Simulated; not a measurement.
# Zn_Al (−1) in a 80-atom cell of Al2O3 (R-3c), part 2 of 2

How does the lattice of Al2O3 (R-3c) respond to Zn_Al at charge −1, and which states lie at the filling edge? The model is a cell of 80 host atoms with 1 Al taken out and 1 Zn put in.

Plane-wave PAW DFT, PBEsol; relaxation and single points of a defect supercell at fixed charge in a uniform background.

So far: The structure; Relaxation, PBEsol.

**3. Single point on the relaxed structure**

Level of this step: plane-wave PAW DFT, PBEsol; single point of a charged defect supercell on the structure relaxed with PBEsol; PAW set soft_1.

The relaxed structure is kept and the sampling changed to a 2×2×2 shifted mesh. This run also reports how far each state near the gap is spread.

The sampling is now a 2×2×2 shifted mesh.

Contents of qm1.point/input.yaml:

```yaml
crystal:
  checkpoint: "../qm1.relax.run"
  host: checkpoint
total_charge: -1
basis:
  ecutwfc: 420
  xc_grid: 2
hamiltonian:
  xc: pbesol
  pseudopotentials: { kind: paw, paw: { folder: soft_1 }, xc_functional: pbe }
kpoints:
  mp_grid: { grid: [2, 2, 2], shift: [0.5, 0.5, 0.5] }
scf:
  occupations: { method: fermi_dirac, width: 0.01 }
  max_iter: 80
output:
  forces: true
  eigenvalues: true
  charged_corrections:
    epsilon: [3.29, 3.29, 3.26]
    static_epsilon: [9.66, 9.66, 11.75]
    defect_position: [0.426023, 0.426023, 0.426023]
  eigenstates: { localisation: true }
  populations: true
  band_densities: [{ bands: [v1, v1] }, { bands: [c1, c1] }]
  write_density: true
  write_potential: true
  volumetric_format: npy
checkpoint:
  read: "../qm1.relax.run"
  write: "../qm1.point.run"
  compress: false
  write_wavefunctions: false
  write_every: 100000
```

Launch:

```console
> dft run input.yaml --threads 4 --pin off --max-ram 7536MiB --backend cpu --events-out ev --progress --plain --runs-dir out
```

Numbers of over 12 decimals in the logs are rounded to 6 here.

The program printed:

```text
[...]
Warning: the atoms were moved onto the symmetric positions of the space group found under crystal.symmetry.tolerance 1.0e-5 (fractional; [...]
Warning: checkpoint.read: the run can stay near the saved state's solution: 16 site(s) moved relative to the saved geometry (max |Δs| = 2.631e-6 fractional); [...]
crystal.checkpoint: the structure is that of <dir>, a `relax` run, at its step 6: its result, under pbesol at a charge of -1 e; 80 atoms read, 0 with a starting moment; crystal.structure_sha256 for this input is
[...]
Crystal: 80 atoms, lattice volume = 684.717 Å³
Basis set: ecut = 420 eV, 13355 PW (Γ), exchange–correlation on 144×144×144 points (8 copies of the dense FFT grid, shifted against one another)
Bands: 277, of which v1, the nominal top of the filled ones, is band 197 counted from 1 (196 counted from 0)
Symmetry: 3 space group operations
[...]
k-points: 2 of 8 (time reversal used)
[...]
iter 1 solved again at ethr=1.97e-7 eV; its pass at ethr=3.10e-3 eV (dr2=7.76e-4 eV) is discarded
[...]
SCF iter   6: F=-46573.271866 eV  HF=-46573.271866 eV  |F-HF|=5.55e-8  |Δ(HF+E_count)|=   4.72e-8  Δρ=4.40e-6  dr2=7.87e-8  ethr=2.54e-11  ⟨swp⟩=19.0  Hψ=4615  notcnv=0
SCF 1 converged in 6 iterations: F = -46573.271866 eV  dr2 = 7.87e-8
[...]
SCF converged after 6 iterations
Free energy (F): -46573.271866 eV
[...]
Internal energy: -46573.271866 eV  (E = F + TS)
E sigma→0 (E₀):  -46573.271866 eV
Fermi energy:    11.035195 eV
[...]
--- Forces (eV/Å), atoms counted from 1 ---
  atom   1  Al    -0.00000000    -0.00000000     0.00439128
  atom   2  Zn    -0.00000000     0.00000000    -0.00396730
  [... 15 atoms left out ...]
  atom  18  O     -0.00177413     0.00444992     0.00506352
  [... 1 atom left out ...]
  atom  20  O     -0.01426748    -0.00659250    -0.00636247
  [... 4 atoms left out ...]
  atom  25  O      0.00474080    -0.00068852     0.00506352
  atom  26  O      0.00142447     0.01565225    -0.00636247
  [... 6 atoms left out ...]
  atom  33  Al     0.00213737     0.00017069     0.00349046
  [... 13 atoms left out ...]
  atom  47  O     -0.00296668    -0.00376140     0.00506352
  [... 1 atom left out ...]
  atom  49  O      0.01284302    -0.00905975    -0.00636247
  [... 3 atoms left out ...]
  atom  53  Al    -0.00121651     0.00176567     0.00349046
  [... 27 atoms left out ...]
  max |Σ_I F_I| component: 3.12e-5 eV/Å
[...]
F Makov-Payne    = n/a  (the rows are of the electrons' constant alone; dft place-levels tells what screens the charge)
[...]
--- Band table (eV) ---
[...]
--- Löwdin populations: 80 sites ---
  site symbol       q [e]
     0     Al      1.7925
     1     Zn     10.4313
  [... 15 atoms left out ...]
    17      O      6.8477
  [... 1 atom left out ...]
    19      O      6.8779
  [... 4 atoms left out ...]
    24      O      6.8477
    25      O      6.8779
  [... 6 atoms left out ...]
    32     Al      1.7764
  [... 13 atoms left out ...]
    46      O      6.8477
  [... 1 atom left out ...]
    48      O      6.8779
  [... 3 atoms left out ...]
    52     Al      1.7764
  [... 27 atoms left out ...]
  spilling = 0.007999 (of n_electrons = 394.000000)
--- Band densities, each state counted as filled ---
  window                                       electrons  max residual (eV)  cut levels
  bands: [v1, v1]                               2.000000             1.7e-9           0
  bands: [c1, c1]                               2.000000             2.5e-4           0
```

It took 29 s on 4 threads of Arm Neoverse V2, shared host; peak memory 2.1 GiB.

Reading the cycles: dr2 is the Hartree energy of the density residual (eV), the measure of convergence; HF is the Harris–Foulkes estimate of the energy, which meets the free energy F at convergence.

Under PBEsol at a 2×2×2 shifted mesh the largest force component on this structure is 0.02 eV/Å.

From eigenstates.tsv, first k-point; energies on the run's zero. The participation number counts the atoms that a state is spread over, of 80; bands count from 0.

```tsv
spin	band	energy (eV)	occupation	participation	largest share on	share
both	191	7.392	2.00	42.0	O6	0.05
both	192	7.491	2.00	16.0	O18	0.13
both	193	7.548	2.00	36.3	O18	0.05
both	194	7.548	2.00	43.7	O18	0.05
both	195	8.144	2.00	10.1	Zn2	0.20
both	196	8.202	2.00	10.8	Zn2	0.19
both	197	13.866	0.00	77.4	Zn2	0.03
both	198	15.325	0.00	67.0	Zn2	0.05
both	199	16.070	0.00	13.3	Zn2	0.24
both	200	16.448	0.00	66.4	Al12	0.02
both	201	16.572	0.00	58.4	O16	0.03
```

Under PBEsol at the first k-point of a 2×2×2 shifted mesh, the highest filled state is spread over 11 of 80 atoms, and the lowest empty one, 5.66 eV above it, is spread over 77 of 80 atoms.

Löwdin populations of the atoms near the centre, and their excess over far atoms of the same element, which can also hold differences between inequivalent host sites (the log counts sites from 0):

```tsv
atom	distance from the centre (Å)	electrons	excess
Zn2	0.17	10.431	-
O20	2.00	6.878	0.100
O49	2.00	6.878	0.100
O26	2.00	6.878	0.100
O18	2.07	6.848	0.069
O25	2.07	6.848	0.069
O47	2.07	6.848	0.069
Al1	2.57	1.792	0.039
```

Smooth density of the highest filled band in the ac plane at fractional y = 0.426, through the centre, with atoms of Zn and O and Al within 0.45 Å of it.

Ten steps, logarithmic in the rise over the least value, from '_' (0.0 Å⁻³) to '@' (1.1 Å⁻³), each cell a mean:
```
__________________________________________________________
__________________________________________________________
__________________________________________________________
__________________________________________________________
__________________________________________________________
__________..::..__________________________________________
__________..----..________________________________________
____________::::....______________________________________
________________==++--..__________________________________
________________::==--..__________________________________
__________________....____________________________________
______________________==--________________________________
____________________..##%%**::____________________________
________________..__..**@@@@**..__________________________
________________....____++##**..__________________________
__________________________----..__________________________
__________________________....____________________________
__________________________::--::..________________________
__________________________..--==::..______________________
__________________________..--::..________________________
__________________________..--==::________________________
____________________________..::::..______________________
________________________________....______________________
__________________________________________________________
```
Columns run along a (10.3 Å), rows up along c (10.3 Å). Atoms in or near the plane, at fractional coordinates: Zn at (0.43, 0.43), O at (0.03, 0.22), O at (0.28, 0.13), Al at (0.42, 0.93), O at (0.03, 0.72), O at (0.26, 0.64), Al at (0.93, 0.43), O at (0.53, 0.21), O at (0.78, 0.12), Al at (0.93, 0.93), O at (0.53, 0.72), O at (0.78, 0.62).

Smooth density of the lowest empty band in the ac plane at fractional y = 0.426, through the centre, with atoms of Zn and O and Al within 0.45 Å of it.

Ten steps, logarithmic in the rise over the least value, from '0' (0.04 × 1e-2 Å⁻³) to '9' (3.32 × 1e-2 Å⁻³), each cell a mean:
```
54333100344345544332001444345
44333200034434554332000144334
44334431014444454333310024433
45444554323445555444443223444
34444555444323455544554443212
31344444454304423443334444124
75133223334415873243012244226
77323237862332786133057623314
24214427995244244134237862231
32234543675256543345433662134
44444555444577765555543221344
54443345677678876554334443455
54433102577786776543102454445
54333200157699676553100244334
55434321026767787655321035444
55444443224677887665543234444
44444454333345677665555443222
32344333444204535555444444124
75133102223315884343123234226
77313126751322686223057732314
23213315884133244123237861231
32234432565034432234423662133
44444443222244444444443222344
44444333443455544443334443455
```
Columns run along a (10.3 Å), rows up along c (10.3 Å). Atoms in or near the plane, at fractional coordinates: Zn at (0.43, 0.43), O at (0.03, 0.22), O at (0.28, 0.13), Al at (0.42, 0.93), O at (0.03, 0.72), O at (0.26, 0.64), Al at (0.93, 0.43), O at (0.53, 0.21), O at (0.78, 0.12), Al at (0.93, 0.93), O at (0.53, 0.72), O at (0.78, 0.62).

Electrostatic potential energy in the ac plane at fractional y = 0.426, through the centre, with atoms of Zn and O and Al within 0.45 Å of it. With pseudopotentials it is smooth inside the atoms' cores, unlike the true potential.

Ten even steps from '0' (-25 eV) to '9' (14 eV), each cell a mean:
```
89999999865875699999999746865
58999988875899579999988866996
47999887887578558999887885687
57899876678755458999866788655
78999875567887778999865578877
58999987557885479999976557874
03899974567884016999976677871
11589961048998202789940268995
76788984007999966788971028999
99988898647999999888996327999
99999999987789999999998867899
99999999972125899999998755568
89999999971000389999999756865
58999988985000059999988866997
47999987888410028999887885687
47899876678864258999876788655
78899975557898889999865578877
58999987556887689999976567874
03899986677884027999976677871
11589972148997202799940268996
76788984005999854788971018999
99988898424899999888996327999
99999999876789999999999867899
99999999865557999999998755568
```
Columns run along a (10.3 Å; values clipped at the 3rd and 97th percentile), rows up along c (10.3 Å). Atoms in or near the plane, at fractional coordinates: Zn at (0.43, 0.43), O at (0.03, 0.22), O at (0.28, 0.13), Al at (0.42, 0.93), O at (0.03, 0.72), O at (0.26, 0.64), Al at (0.93, 0.43), O at (0.53, 0.21), O at (0.78, 0.12), Al at (0.93, 0.93), O at (0.53, 0.72), O at (0.78, 0.62).

From the caveats of place-levels on the PBEsol run of this state at a 2×2×2 shifted mesh, each cut to its opening words:

- charge −1: it parts from the run at its places by a charge that spreads by about 1.8 Å along one vector (1.4 Å or more is wide), by its potential at epsilon [3.29, 3.29, [...]

**4. Outcome**

```yaml
charge: −1
total_moment: none, the run has no spin polarisation
energy_gained_in_the_first_finished_relaxation_of_this_state_as_set_up: 3.43 eV, from the randomly displaced start
largest_displacement_from_the_ideal_sites: 0.18 Å
neighbours_of_zn2: O 1.93, O 1.93, O 1.93, O 2.19, O 2.19, O 2.19 Å
move_of_zn2_off_its_site: 0.18 Å
highest_filled_state_at_the_first_k_point: spread over 11 of 80 atoms
lowest_empty_state_at_the_first_k_point: 5.66 eV above it, spread over 77 of 80 atoms
```

**Reading.** At charge −1 the cell relaxes by 3.43 eV from its start (a figure that depends in part on that start) in its first finished relaxation; after the last one (PBEsol) atoms stand up to 0.18 Å from the ideal sites; at the first k-point the highest filled state is spread over 11 of 80 atoms and the lowest empty one lies 5.66 eV above it. place-levels (PBEsol) holds charge −1 at 0 μB, and puts (0/−1) at 0.74 eV above the valence top, with a gap of 6.04 eV. The energy fell by 3.430 eV from the randomly displaced start; against the sites as typed, Zn2 ends farthest off, by 0.18 Å, once the mean shift is taken out. Against a neutral run at the same places, place-levels reads the difference in charge as wide (1.79 Å where it is widest against the cell, wide from 1.36 Å); the carrier so read can be that of either run. What this leaves open: PBEsol makes the gap too small and tends to spread out bound carriers.

[Logs are printed without paths, hosts, clocks, repeated set-up lines and the standing remarks that a program may print on its own settings, such as how far it seeks lower states.]

[Hosts, paths, dates, database ids (printed as entryN), source tags and the programs' standing remarks are cut or masked in the printed files.]

[A defect's name tells the site on which it was built; relaxed atoms can leave that site.]

[For some hosts the program warned that the k-mesh of the response run may be too coarse for force constants and the static dielectric constant; such warnings are not shown here.]
